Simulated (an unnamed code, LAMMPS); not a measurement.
## How settings change the result for liquid mixture of sulfolane and H2O at 260 K (192 atoms)

Aim: see how far forces, energy, pressure and gap of liquid mixture of sulfolane and H2O at 260 K (192 atoms) move when the settings change, and what each change costs. A setting counts as converged where the r.m.s. difference of forces stays under 1 % of the r.m.s. force.

Main program and level: unnamed code; Kohn-Sham DFT, PBE+D3(BJ), PAW (set soft_2), plane waves.

### 1. The structure

The cell holds 192 atoms: 28 O, 12 S, 48 C and 104 H. Cell: a = 12.507 Å, b = 12.507 Å, c = 12.507 Å, α = 90.0°, β = 90.0°, γ = 90.0°. 12 sulfolane, 4 H2O placed at random, at 1.28 g/cm³; overlaps pushed apart, then 10 ps at 450 K with MMFF94 bonds, angles, torsions, charges and radii (Halgren, J. Comput. Chem. 17, 490 (1996)) in harmonic and 12-6 forms; SPC/E water (Berendsen, Grigera and Straatsma, J. Phys. Chem. 91, 6269 (1987)). Snapshot after 20 ps at 260 K and fixed volume.

Before any run, some limits are plain. The network of contacts between molecules at the start is that of the classical potential that made the cell, and needn't be the one that DFT or experiment would give. The density was typed from a rule of thumb and may lie off the real one at this temperature. The Brillouin zone is sampled at Γ only, in a cell whose shortest periodic width is 13 Å.

### 2. How the cell was made

A classical potential makes the cell.

This step: classical MD, MMFF94 bonds, angles, torsions, charges and radii (Halgren, J. Comput. Chem. 17, 490 (1996)) in harmonic and 12-6 forms; SPC/E water (Berendsen, Grigera and Straatsma, J. Phys. Chem. 91, 6269 (1987)) (LAMMPS 22 Jul 2025 - Update 4).

File in.lmp:

```
# liquid mixture of sulfolane and H2O
units real
atom_style full
boundary p p p
bond_style harmonic
angle_style harmonic
dihedral_style opls
improper_style harmonic
special_bonds lj 0 0 0.5 coul 0 0 0.75
read_data data.lmp
neigh_modify delay 0 every 1 check yes one 4000
comm_modify cutoff 12.0
timestep 0.5
thermo_style custom step time temp pe press density
thermo_modify norm yes
# push overlapping molecules apart
pair_style soft 2.6
pair_coeff * * 0.0
variable a equal ramp(1,60)
fix ad all adapt 1 pair soft a * * v_a
velocity all create 450 5276 mom yes dist gaussian
fix lim all nve/limit 0.03
fix lan all langevin 450 450 50 5277 zero yes
thermo 1000
run 3000 post no
unfix ad
pair_style lj/cut/coul/long 9.0
pair_modify mix arithmetic tail yes
pair_coeff 1 1 0.0763 3.0960   # O
pair_coeff 2 2 0.2681 3.4180   # S
pair_coeff 3 3 0.0678 3.3680   # C
pair_coeff 4 4 0.0216 2.5400   # H
pair_coeff 5 5 0.1553 3.1660   # O
pair_coeff 6 6 0.0000 1.0000   # H
# [... 19 lines left out ...]
compute msd all msd com yes
thermo 5000
fix md all nvt temp 260 260 100
run 20000 post no
print "== T260: mean square displacement over the hold $(c_msd[4]:%.2f) A^2"
unfix md
uncompute msd
write_dump all custom T260.dump id type xs ys zs modify sort id
```

The run is started by

```bash
> lmp -in in.lmp -log none -nocite
```

Numbers of over 12 decimals in the logs are rounded to 6 here.

Log:

```text
LAMMPS (22 Jul 2025 - Update 4)
Reading data file ...
  orthogonal box = (0 0 0) to (12.50726 12.50726 12.50726)
  192 atoms
  orthogonal box = (0 0 0) to (12.50726 12.50726 12.50726)
  188 bonds
  364 angles
  492 dihedrals
   Step          Time           Temp          PotEng         Press         Density
         0   0              450            0.46077993    -706.75237      1.2850006
      1000   500            417.89145      1.6976647      35204.581      1.2850006
      2000   1000           447.37379      1.8837539      28053.965      1.2850006
      3000   1500           454.66623      1.6347116      46617.064      1.2850006
PPPM initialization ...
  G vector (1/distance) = 0.30313298
  grid = 8 8 8
  estimated relative force accuracy = 2.6084884e-05
   Step          Time           Temp          PotEng         Press         Density
[... 14 lines left out ...]
      2000   1000           419.216        0.21955669     3541.3715      1.2850006
   Step          Time           Temp          PotEng         Press         Density
      2000   1000           428.18318      0.18877426     6582.1573      1.2850006
[... 5 lines left out ...]
   Step          Time           Temp          PotEng         Press         Density
[... 4 lines left out ...]
   Step          Time           Temp          PotEng         Press         Density
[... 2 lines left out ...]
     25000   24000          255.70456     -0.36281275    -932.56041      1.2850006
     30000   29000          263.94289     -0.53379873    -8345.6536      1.2850006
     35000   34000          254.19849     -0.38132012     3995.9707      1.2850006
     37000   36000          245.24633     -0.41866142     1116.6858      1.2850006
== T260: mean square displacement over the hold 2.81 A^2
```

The input also reads data.lmp (atoms, bonds and types; not printed here).

### 3. Plane-wave single point

This run is the reference for what follows, at a cutoff of 420 eV.

File input.yaml:

```yaml
crystal:
  lattice:
    - [12.50726, 0.0, 0.0]
    - [0.0, 12.50726, 0.0]
    - [0.0, 0.0, 12.50726]
  atoms:
    - { symbol: O, position: [0.90071, 0.46752, 0.8646] }
    - { symbol: S, position: [0.82191, 0.40464, 0.9239] }
    - { symbol: O, position: [0.8568, 0.31164, 0.98418] }
    - { symbol: C, position: [0.72213, 0.37321, 0.83397] }
    - { symbol: C, position: [0.61879, 0.4013, 0.89122] }
    - { symbol: C, position: [0.63887, 0.5012, 0.95668] }
    - { symbol: C, position: [0.7434, 0.48107, 0.01232] }
    - { symbol: H, position: [0.7344, 0.42532, 0.76293] }
    - { symbol: H, position: [0.73678, 0.291, 0.8206] }
    - { symbol: H, position: [0.60248, 0.33202, 0.94738] }
    - { symbol: H, position: [0.55368, 0.41692, 0.83158] }
    - { symbol: H, position: [0.65691, 0.56746, 0.89705] }
    - { symbol: H, position: [0.57929, 0.52762, 0.01582] }
    - { symbol: H, position: [0.7309, 0.43322, 0.08813] }
    - { symbol: H, position: [0.78345, 0.55904, 0.02944] }
    - { symbol: O, position: [0.2082, 0.87832, 0.63361] }
    - { symbol: S, position: [0.15462, 0.92508, 0.54506] }
    - { symbol: O, position: [0.05475, 0.98572, 0.55679] }
    - { symbol: C, position: [0.13247, 0.83148, 0.44356] }
    - { symbol: C, position: [0.18134, 0.884, 0.34654] }
    - { symbol: C, position: [0.27559, 0.94174, 0.38541] }
    - { symbol: C, position: [0.23799, 0.01413, 0.48059] }
    - { symbol: H, position: [0.1693, 0.7529, 0.46491] }
    - { symbol: H, position: [0.04507, 0.82565, 0.43704] }
    - { symbol: H, position: [0.12446, 0.9428, 0.31954] }
    - { symbol: H, position: [0.19845, 0.82996, 0.28005] }
    - { symbol: H, position: [0.32301, 0.87858, 0.42485] }
    - { symbol: H, position: [0.31827, 0.98365, 0.31993] }
    - { symbol: H, position: [0.19175, 0.08279, 0.44847] }
    - { symbol: H, position: [0.29852, 0.02786, 0.53899] }
    - { symbol: O, position: [0.74178, 0.02736, 0.41768] }
    - { symbol: S, position: [0.8195, 0.04401, 0.33081] }
    [... 154 atom lines left out ...]
    - { symbol: O, position: [0.32014, 0.4233, 0.90613] }
    - { symbol: H, position: [0.35807, 0.36724, 0.94869] }
    - { symbol: H, position: [0.30252, 0.3944, 0.8337] }
    - { symbol: O, position: [0.92591, 0.20157, 0.64636] }
    - { symbol: H, position: [0.89039, 0.15428, 0.70016] }
    - { symbol: H, position: [0.97888, 0.15897, 0.60428] }
kpoints:
  mp_grid: { grid: [1, 1, 1] }
hamiltonian:
  xc: pbe
  dispersion: d3bj
scf:
  occupations: { method: fermi_dirac, width: 0.025 }
output:
  forces: true
  stress: true
  populations: intrinsic
  dos:
    method: { smearing: { sigma: 0.08 } }
    de: 0.1
    projected: { site_lists: { C: [C], H: [H], O: [O], S: [S] } }
  eigenvalues: true
  write_density: true
  write_potential: true
  volumetric_format: npy
  elf: true
```

The run is started by

```bash
> dft run input.yaml --threads 8 --pin off --max-ram 15872MiB --backend cpu --events-out ev --progress --plain --runs-dir out
```

Log:

```text
Engine: dft, x86_64-unknown-linux-gnu
Pseudopotentials: kind: paw
Pseudopotential: O, paw, valence charge 6, recommended cutoff 420 eV (normal), O.paw
Pseudopotential: S, paw, valence charge 6, recommended cutoff 420 eV (normal), S.paw
Pseudopotential: C, paw, valence charge 4, recommended cutoff 420 eV (normal), C.paw
Pseudopotential: H, paw, valence charge 1, recommended cutoff 420 eV (normal), H.paw
[... 5 lines on functional and potentials left out ...]
Crystal: 192 atoms, lattice volume = 1956.530 Å³
Basis set: ecut = 420 eV, 38161 PW (Γ), exchange–correlation on 180×180×180 points (8 copies of the dense FFT grid, shifted against one another)
Bands: 460, of which v1, the nominal top of the filled ones, is band 268 counted from 1 (267 counted from 0)
Symmetry: 1 space group operations
Space group: P1 (ITA 1), of the structure as read, at distance tolerance 1.3e-4 Å
k-points: 1
[... 9 lines on functional and potentials left out ...]
Initial density: superposition of atomic densities (neutral atoms: chi_scale 0, normalization atom), corrected by the library's trained network
Initial wavefunctions: pseudopotential atomic-orbital guess
Functional: x = pbe(κ = 0.804, μ = 0.219515), c = pbe(β = 0.066725)
SCF iter   1: F=—  HF=-40415.187509 eV  |F-HF|=—  |Δ(HF+E_count)|=         —  Δρ=7.05e-3  dr2=1.21e0  ethr=1.77e-3  ⟨swp⟩=6.0  Hψ=2237  notcnv=0  defer=66
preconditioner: auto → Resta (q_TF=auto, 2.199 Å⁻¹)  ε∞=2.5  [insulator: Δε(μ)=4.649 eV  Ē_g=15.390 eV  σ=0.025 eV  W_gap=1.00  n_scr=364 (ndim 8)  ℏωp=19.0 eV  f_vac=0.215  D(μ)=0.00/eV (n_scr^D=0)  ε∞_Penn≈2.5]
SCF iter   2: F=—  HF=-40414.871945 eV  |F-HF|=—  |Δ(HF+E_count)|=   3.16e-1  Δρ=4.01e-3  dr2=2.06e-1  ethr=2.26e-4  ⟨swp⟩=2.0  Hψ=791  notcnv=0  defer=186
SCF iter   3: F=—  HF=-40414.858271 eV  |F-HF|=—  |Δ(HF+E_count)|=   1.37e-2  Δρ=1.56e-3  dr2=5.16e-2  ethr=3.84e-5  ⟨swp⟩=2.0  Hψ=548  notcnv=0  defer=186
SCF iter   4: F=—  HF=-40414.862200 eV  |F-HF|=—  |Δ(HF+E_count)|=   3.93e-3  Δρ=8.11e-4  dr2=1.37e-2  ethr=9.62e-6  ⟨swp⟩=3.0  Hψ=536  notcnv=0  defer=186
SCF iter   5: F=—  HF=-40414.861657 eV  |F-HF|=—  |Δ(HF+E_count)|=   5.43e-4  Δρ=2.36e-4  dr2=1.46e-3  ethr=2.55e-6  ⟨swp⟩=2.0  Hψ=548  notcnv=0  defer=186
SCF iter   6: F=—  HF=-40414.861617 eV  |F-HF|=—  |Δ(HF+E_count)|=   3.97e-5  Δρ=1.22e-4  dr2=3.10e-4  ethr=2.72e-7  ⟨swp⟩=2.0  Hψ=543  notcnv=0  defer=186
SCF iter   7: F=—  HF=-40414.861619 eV  |F-HF|=—  |Δ(HF+E_count)|=   1.48e-6  Δρ=2.94e-5  dr2=2.07e-5  ethr=5.79e-8  ⟨swp⟩=2.0  Hψ=541  notcnv=0  defer=186
SCF iter   8: F=—  HF=-40414.865078 eV  |F-HF|=—  |Δ(HF+E_count)|=   3.46e-3  Δρ=1.52e-5  dr2=4.86e-6  ethr=3.86e-9  ⟨swp⟩=2.0  Hψ=728  notcnv=0  defer=186
SCF iter   9: F=—  HF=-40414.865077 eV  |F-HF|=—  |Δ(HF+E_count)|=   1.00e-6  Δρ=7.02e-6  dr2=9.79e-7  ethr=9.06e-10  ⟨swp⟩=3.0  Hψ=543  notcnv=0  defer=186
SCF iter  10: F=—  HF=-40414.865077 eV  |F-HF|=—  |Δ(HF+E_count)|=   2.57e-7  Δρ=2.32e-6  dr2=1.05e-7  ethr=1.83e-10  ⟨swp⟩=3.0  Hψ=543  notcnv=0  defer=186
SCF iter  11: F=-40414.865077 eV  HF=-40414.865077 eV  |F-HF|=2.93e-8  |Δ(HF+E_count)|=  9.68e-10  Δρ=1.41e-6  dr2=3.64e-8  ethr=1.87e-11  ⟨swp⟩=20.0  Hψ=3877  notcnv=0
SCF 1 converged in 11 iterations: F = -40414.865077 eV  dr2 = 3.64e-8
  greatest PAW one-centre occupation: 0.882 electrons in one spin orbital (limit 2), on the O atom at site 15 (counted from 0), in its partial waves of l = 0
WARN: The input density's exchange-correlation potential varies sharply where the density is thin. Do not read a vacuum level from v_tot or v_xc, or from such a field of the output density. On a cell that repeats whose density bears no net charge and no dipole along the vacuum's axis use v_es (v_loc + v_h of the components); [...]
SCF converged after 11 iterations
Free energy (F): -40414.865077 eV
Harris-Foulkes:  -40414.865077 eV  (|F-HF|=2.93e-8)
Internal energy: -40414.865077 eV  (E = F + TS)
E sigma→0 (E₀):  -40414.865077 eV
Fermi energy:    2.476899 eV
--- Per-component energies (eV) ---
  E_band       = -3892.035198
  E_kinetic    = 12210.611412
  E_local      = -37343.232737  (includes V_loc(G=0)·N_el)
  E_nonlocal   = 3149.961507
  E_hartree    = 13688.781169
  E_xc         = -6515.221727
  E_vxc        = -7803.428757  (∫ρ·V_xc dr)
  E_paw        = -16475.054923  (= ΣΔE_a)
  E_vpaw       = -1483.440751  (= ΣTr[D̂ρ^β])
  E_aug_tail   = -0.071999  (compensation charges beyond the density's cutoff)
  E_ewald      = -9118.843287
  E_disp       = -11.794492  (pairwise vdW)
  E_smearing   = -0.000000  (= −TS)
  E_closure    = 0.000000  (closes the sum)
  Σ components = -40414.865077   (vs F -40414.865077, Δ=0.00e0)
--- Forces (eV/Å), atoms counted from 1 ---
  atom   1  O     -0.03887517    -0.05522671     0.20053330
  atom   2  S      1.32480074     0.66897542     0.16360430
  atom   3  O      0.38185989    -0.62671148     0.06084852
  atom   4  C     -0.82900337     1.31216611    -0.84157947
  atom   5  C     -1.28992197    -1.18838943     0.15771773
  atom   6  C      0.80191564     1.14708631    -1.13800985
  atom   7  C      0.17401006     1.10161751     2.10144098
  atom   8  H      0.02032264    -0.53127908     0.27542372
  atom   9  H     -0.19968638    -1.32425396    -0.74303407
  atom  10  H     -0.42384879     0.84699367    -0.81986547
  atom  11  H      0.29303470    -0.59791182     0.68098735
  atom  12  H     -0.64275669    -0.51271818     0.71034300
  atom  13  H     -0.17236943    -0.33341884    -0.40488209
  atom  14  H      0.29287779     0.50840563    -0.86182655
[...]
atom 191  H      0.67979502     0.28328352    -0.99993795
  atom 192  H     -0.83050580     0.44008916     1.02009286
  max |Σ_I F_I| component: 9.00e-5 eV/Å
--- Stress (GPa, compression-positive) ---
        3.101395       0.119508       0.170705
        0.119508       3.365431       0.368890
        0.170705       0.368890       3.520839
  P = ⅓ Tr σ = 3.3292 GPa (33.292 kbar)
--- Band table (eV) ---
  k-point 0: bands = ["-22.6551", "-22.4109", "-22.4024", "-22.3874", [... 444 levels ...], "11.8011", "11.8304", "11.8659", "11.9209", "11.9284", "11.9582", "11.9927", "12.0227", "12.0449", "12.0611", "12.0924", "12.1306"]
--- intrinsic populations: 192 sites ---
  site symbol       q [e]
     0      O      6.9170
     1      S      3.9305
     2      O      6.9265
[...]
191      H      0.6209
  spilling = 0.000000 (of n_electrons = 536.000000)
```

The job ended after 17 s (8 threads of AMD EPYC 7R13 (Zen 3), shared host; peak memory 2.8 GiB).

The column dr2 measures how far the density is from self-consistency, as an energy; F and HF (Harris–Foulkes) agree once it is small.

The program notes that the exchange-correlation potential is rough where the density is thin.

Numbers from this run:

| Property | Result |
| --- | --- |
| free energy | -40414.8651 eV |
| free energy per atom | -210.4941 eV/atom |
| SCF cycles | 11 |
| pressure | 3.329 GPa |
| r.m.s. force component | 0.8528 eV/Å |
| longest force | 5.224 eV/Å |
| Fermi energy | 2.477 eV |
| gap (highest filled to lowest empty level) | 4.716 eV |

The r.m.s. force component of 0.85 eV/Å and the pressure of 3.3 GPa set the scale for the differences below.

### 4. Own harder PAW set (930 eV)

Another set of potentials is tried, to see how much of the result hangs on them. Both sets freeze the same number of core electrons. Besides, the cutoff goes from 420 to 930 eV.

This step: Kohn-Sham DFT, PBE+D3(BJ), PAW (dft set), plane waves (unnamed code).

input.yaml, the sections that differ from step 3:

```yaml
hamiltonian:
  xc: pbe
  dispersion: d3bj
  pseudopotentials: { kind: paw, source: dft }
output:
  forces: true
  stress: true
  populations: true
  dos:
    method: { smearing: { sigma: 0.1 } }
    de: 0.1
    projected: { site_lists: { C: [C], H: [H], O: [O], S: [S] } }
  eigenvalues: true
# crystal, kpoints, scf: as in step 3
```

Log:

```text
[...]
Crystal: 192 atoms, lattice volume = 1956.530 Å³
Basis set: ecut = 930 eV, 125999 PW (Γ), exchange–correlation on 288×288×288 points (8 copies of the dense FFT grid, shifted against one another)
Bands: 460, of which v1, the nominal top of the filled ones, is band 268 counted from 1 (267 counted from 0)
Symmetry: 1 space group operations
[...]
k-points: 1
[...]
SCF iter   1: F=—  HF=-40553.662336 eV  |F-HF|=—  |Δ(HF+E_count)|=         —  Δρ=1.26e-1  dr2=4.00e2  ethr=3.10e-3  ⟨swp⟩=7.0  Hψ=2685  notcnv=0  defer=30
[...]
SCF iter  12: F=—  HF=-40414.823570 eV  |F-HF|=—  |Δ(HF+E_count)|=   1.11e-6  Δρ=4.37e-6  dr2=3.54e-7  ethr=4.49e-10  ⟨swp⟩=3.0  Hψ=546  notcnv=0  defer=184
SCF iter  13: F=-40414.823570 eV  HF=-40414.823570 eV  |F-HF|=1.68e-8  |Δ(HF+E_count)|=   1.13e-7  Δρ=1.32e-6  dr2=4.00e-8  ethr=1.87e-11  ⟨swp⟩=21.0  Hψ=4585  notcnv=0
SCF 1 converged in 13 iterations: F = -40414.823570 eV  dr2 = 4.00e-8
[...]
SCF converged after 13 iterations
Free energy (F): -40414.823570 eV
[...]
Internal energy: -40414.823570 eV  (E = F + TS)
E sigma→0 (E₀):  -40414.823570 eV
Fermi energy:    2.483237 eV
[...]
Σ components = -40414.823570   (vs F -40414.823570, Δ=0.00e0)
--- Forces (eV/Å), atoms counted from 1 ---
  atom   1  O     -0.04397984    -0.05926968     0.20435807
  atom   2  S      1.33285520     0.66700395     0.16334134
  atom   3  O      0.37874266    -0.61992165     0.05655285
  atom   4  C     -0.82366746     1.30382037    -0.84728967
[...]
atom 192  H     -0.84483208     0.45255401     1.03111383
  max |Σ_I F_I| component: 3.38e-5 eV/Å
--- Stress (GPa, compression-positive) ---
        3.085513       0.119145       0.165329
        0.119145       3.347340       0.367203
        0.165329       0.367203       3.507691
  P = ⅓ Tr σ = 3.3135 GPa (33.135 kbar)
--- Band table (eV) ---
[...]
--- Löwdin populations: 192 sites ---
  site symbol       q [e]
     0      O      6.7659
     1      S      3.8693
     2      O      6.7748
[...]
191      H      0.6112
  spilling = 0.017894 (of n_electrons = 536.000000)
```

The job ended after 57 s (8 threads; peak memory 8.5 GiB).

Keys that differ from the reference: hamiltonian.pseudopotentials.kind = "paw" and hamiltonian.pseudopotentials.source = "dft".

Forces differ from the reference by 5.1 meV/Å r.m.s., 0.60 % of their size. It took 57 s and 13 cycles; the reference's time can't be set against it, since the two runs asked for unlike analyses.

[end of part 1 of 3]

[Logs are printed without paths, hosts, clocks, repeated set-up lines and the standing remarks that a program may print on its own settings, such as how far it seeks lower states.]

[Hosts, paths, dates, database ids (printed as entryN), source tags and the programs' standing remarks are cut or masked in the printed files.]

[The MMFF94 radii named for the starting cell were scaled by 0.96; in molecules described by MMFF94, hydrogen bound to N, O or S took a small fixed 12-6 site in their place.]
